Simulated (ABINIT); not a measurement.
# CdS (Hawleyite): G0W0 in ABINIT against the wavefunction cutoff in GW, part 2 of 2

How does the gap of CdS (Hawleyite) converge in the wavefunction cutoff in GW?

ABINIT 10.8.3; PBE and many-body steps on it, plane waves. Known limits of the many-body steps: not at the basis limit; no spin-orbit coupling; coarse k mesh.

So far. Step 2 (Screening, 4×4×4 mesh, 93 bands, screening to 163.3 eV): Local fields lower ε∞ by 6 %. On a Γ-centred mesh this coarse the value itself is usually too large, while a short band sum pulls it down. Step 5 (23.5 Ha): The gap on the mesh goes from 1.14 eV to 2.02 eV, a correction of +0.88 eV.

## (7) 35.2 Ha

This step: G0W0 on PBE, plane waves, norm-conserving pseudopotentials.

run.abi reads:

```
acell 3*1.0 Angstrom
rprim 
  -0.000000000000 2.916500000000 2.916500000000
  2.916500000000 -0.000000000000 2.916500000000
  2.916500000000 2.916500000000 -0.000000000000
ntypat 2
znucl 48 16
natom 2
typat 1 2
xred 
  0.000000000000 0.000000000000 0.000000000000
  0.250000000000 0.250000000000 0.250000000000
pp_dirpath "pseudos"
pseudos "Cd.upf, S.upf"
ecut 47
ngkpt 4 4 4
nshiftk 1
shiftk 0 0 0
kptopt 1
chksymbreak 0
istwfk *1
occopt 1
irdwfk 1
optdriver 4
nband 93
gwcalctyp 0
ecutsigx 35.2
symsigma 1
nkptgw 1
kptgw 
  0.0000000000 0.0000000000 0.0000000000
bdgw 
  11 17
ecuteps 6
irdscr 1
ppmodel 1
ecutwfn 35.2
indata_prefix "in"
outdata_prefix "out"
tmpdata_prefix "tmp"
```

Launch:

```
> OMP_NUM_THREADS=1 mpirun -n 8 abinit run.abi > log
```

The program printed:

```text
.Version 10.8.3 of ABINIT. v10.8.2 released Aug 2026.

 Symmetries : space group F-4 3 m (#216); Bravais cF (face-center cubic)
[... echo of the input left out ...]
== DATASET  1 ==================================================================
-   mpi_nproc: 8, omp_nthreads: 1 (-1 if OMP is not activated)

--- !DatasetInfo
iteration_state: {dtset: 1, }
dimensions: {natom: 2, nkpt: 8, mband: 93, nsppol: 1, nspinor: 1, nspden: 1, mpw: 3383, }
cutoff_energies: {ecut:  35.2, pawecutdg:  -1.0, }
[...]
15  10.897 -10.641  -5.798  -4.215   0.811  -0.233 -10.132   0.509  11.406
       16  10.897 -10.641  -5.798  -4.215   0.811  -0.233 -10.132   0.509  11.406
       17  10.897 -10.641  -5.798  -4.215   0.811  -0.233 -10.132   0.509  11.406

== END DATASET(S) ==============================================================
================================================================================

 -outvars: echo values of variables after computation  --------
           etotal      0.0000000000E+00
            nband          93
             nkpt           8
          spgroup         216
 [... the other variables as echoed above ...]

 Calculation completed.
```

Run time: 6.7 s. Hardware: 8 MPI ranks of AMD EPYC 7R43, shared host; peak memory 1.3 GiB; 50 s of CPU time.

This step gave:

| Quantity | Value |
| --- | --- |
| G0W0 gap on the points computed | 2.049 eV |
| starting gap on the mesh | 1.145 eV |
| k of the valence top | 0, 0, 0 |
| k of the conduction bottom | 0, 0, 0 |
| least direct G0W0 gap on the computed points | 2.049 eV |

Against the run before, the gap moves by +0.024 eV.

## (8) Screening, 4×4×4 mesh, 93 bands, screening to 163.3 eV

This step: RPA screening on PBE, plane waves, norm-conserving pseudopotentials.

Changes to run.abi since step 7:

```diff
@@ -23,16 +23,8 @@
 irdwfk 1
-optdriver 4
+optdriver 3
 nband 93
-gwcalctyp 0
-ecutsigx 35.2
-symsigma 1
-nkptgw 1
-kptgw 
-  0.0000000000 0.0000000000 0.0000000000
-bdgw 
-  11 17
 ecuteps 6
-irdscr 1
-ppmodel 1
-ecutwfn 35.2
+inclvkb 2
+awtr 1
+symchi 1
 indata_prefix "in"
```

The program printed:

```text
.Version 10.8.3 of ABINIT. v10.8.2 released Aug 2026.

 Symmetries : space group F-4 3 m (#216); Bravais cF (face-center cubic)
[... echo of the input left out ...]
== DATASET  1 ==================================================================
-   mpi_nproc: 8, omp_nthreads: 1 (-1 if OMP is not activated)

--- !DatasetInfo
iteration_state: {dtset: 1, }
dimensions: {natom: 2, nkpt: 8, mband: 93, nsppol: 1, nspinor: 1, nspden: 1, mpw: 5180, }
cutoff_energies: {ecut:  47.0, pawecutdg:  -1.0, }
[...]
--------------------------------------------------------------------------------
[... chi0 elements left out ...]
 For q-point:  0.000010 0.000020 0.000030
  dielectric constant =  11.0649
  dielectric constant without local fields =  11.7725

  Average fulfillment of the sum rule on Im[epsilon] for q-point    1 :     58.79  [%]
[... wings left out ...]
  q-point number  2        q = ( 0.250000, 0.000000, 0.000000) [r.l.u.]
--------------------------------------------------------------------------------
[... chi0 elements left out ...]
  Average fulfillment of the sum rule on Im[epsilon] for q-point    2 :     72.29  [%]

 [... 6 further q-points ...]
```

Wall time 25 s (8 MPI ranks); peak memory 2 GiB.

Numbers from this step:

```yaml
eps_infinity_with_local_fields_on_this_mesh_along_the_program_s_q_direction: 11.06
the_same_without_local_fields: 11.77
plasma_frequency: 26.88 eV
plane_waves_in_the_screening_matrix: 259
```

## (9) 47 Ha

This step: G0W0 on PBE, plane waves, norm-conserving pseudopotentials.

Changes to run.abi since step 8:

```diff
@@ -23,8 +23,15 @@
 irdwfk 1
-optdriver 3
+optdriver 4
 nband 93
+gwcalctyp 0
+ecutsigx 47
+symsigma 1
+nkptgw 1
+kptgw 
+  0.0000000000 0.0000000000 0.0000000000
+bdgw 
+  11 17
 ecuteps 6
-inclvkb 2
-awtr 1
-symchi 1
+irdscr 1
+ppmodel 1
 indata_prefix "in"
```

The program printed:

```text
.Version 10.8.3 of ABINIT. v10.8.2 released Aug 2026.

 Symmetries : space group F-4 3 m (#216); Bravais cF (face-center cubic)
[... echo of the input left out ...]
== DATASET  1 ==================================================================
-   mpi_nproc: 8, omp_nthreads: 1 (-1 if OMP is not activated)

--- !DatasetInfo
iteration_state: {dtset: 1, }
dimensions: {natom: 2, nkpt: 8, mband: 93, nsppol: 1, nspinor: 1, nspden: 1, mpw: 5180, }
cutoff_energies: {ecut:  47.0, pawecutdg:  -1.0, }
[...]
15  10.897 -10.642  -5.801  -4.215   0.811  -0.233 -10.134   0.508  11.405
       16  10.897 -10.642  -5.801  -4.215   0.811  -0.233 -10.134   0.508  11.405
       17  10.897 -10.642  -5.801  -4.215   0.811  -0.233 -10.134   0.508  11.405

== END DATASET(S) ==============================================================
================================================================================

 -outvars: echo values of variables after computation  --------
           etotal      0.0000000000E+00
            nband          93
             nkpt           8
          spgroup         216
 [... the other variables as echoed above ...]

 Calculation completed.
```

It took 6.4 s on 8 MPI ranks; peak memory 1.7 GiB.

This step gave:

| Item | Value |
| --- | --- |
| G0W0 gap on the points computed | 2.052 eV |
| starting gap on the mesh | 1.145 eV |
| k of the valence top | 0, 0, 0 |
| k of the conduction bottom | 0, 0, 0 |
| least direct G0W0 gap on the computed points | 2.052 eV |

Against the run before, the gap moves by +0.003 eV.

## (10) Side by side

Times are wall times on 8 MPI ranks of AMD EPYC 7R43, shared host, good to a factor of about two. A run's time includes the screening step that it read.

```
    run   mesh  bands  screening cutoff (eV)  DFT gap (eV)  gap on the mesh (eV)  direct (eV)  ε∞ used  time
14.1 Ha  4×4×4     93                  163.3         1.145                 1.891        1.891    11.21  17 s
23.5 Ha  4×4×4     93                  163.3         1.145                 2.025        2.025    11.09  17 s
35.2 Ha  4×4×4     93                  163.3         1.145                 2.049        2.049    11.07  23 s
  47 Ha  4×4×4     93                  163.3         1.145                 2.052        2.052    11.06  32 s
```

## (11) Summary of results

| Item | Value |
| --- | --- |
| 14.1 Ha | 1.891 eV |
| 23.5 Ha | 2.025 eV |
| 35.2 Ha | 2.049 eV |
| 47 Ha | 2.052 eV |
| known limits | not at the basis limit; no spin-orbit coupling; coarse k mesh |

What this shows: The setting moved: wavefunction cutoff in GW. From 14.1 Ha to 47 Ha the gap moves by +0.16 eV. It holds to 0.03 eV from 23.5 Ha on. Bands and screening cutoff are coupled, so a series along one setting does not show full convergence. The exchange cutoff follows the wavefunction cutoff here. Bands and cutoff are finite, so the gap is not at the basis limit. The miss can reach some tenths of an eV and take either sign; the mesh is an error of its own. In the G0W0 runs levels were corrected at 1 k point alone, so a gap called «on the mesh» is the least over those, and an edge elsewhere would be missed. The 4×4×4 mesh is coarse for this cell, which bears on the long-range parts of exchange and screening. The many-body steps are scalar-relativistic: spin-orbit coupling is not in them.

[Paths, hosts, dates, memory and timing lines, banners, echoed tables and standing remarks are left out of the program output.]

[Logs are printed without paths, hosts, clocks, repeated set-up lines and the standing remarks that a program may print on its own settings, such as how far it seeks lower states.]

[Runs of the session that timed out or met a known fault of the program may be left out.]

[Hosts, paths, dates, database ids (printed as entryN), source tags and the programs' standing remarks are cut or masked in the printed files.]

[G0W0 gaps are taken among the corrected bands and points alone; a level outside them can change the order at an edge.]

[Where the unnamed code stands beside ABINIT at settings called matched, ABINIT's density can come from a denser mesh and the files from another edition; pairs whose starting gaps differed by over 0.03 eV were left out, so agreement reads better than it is.]
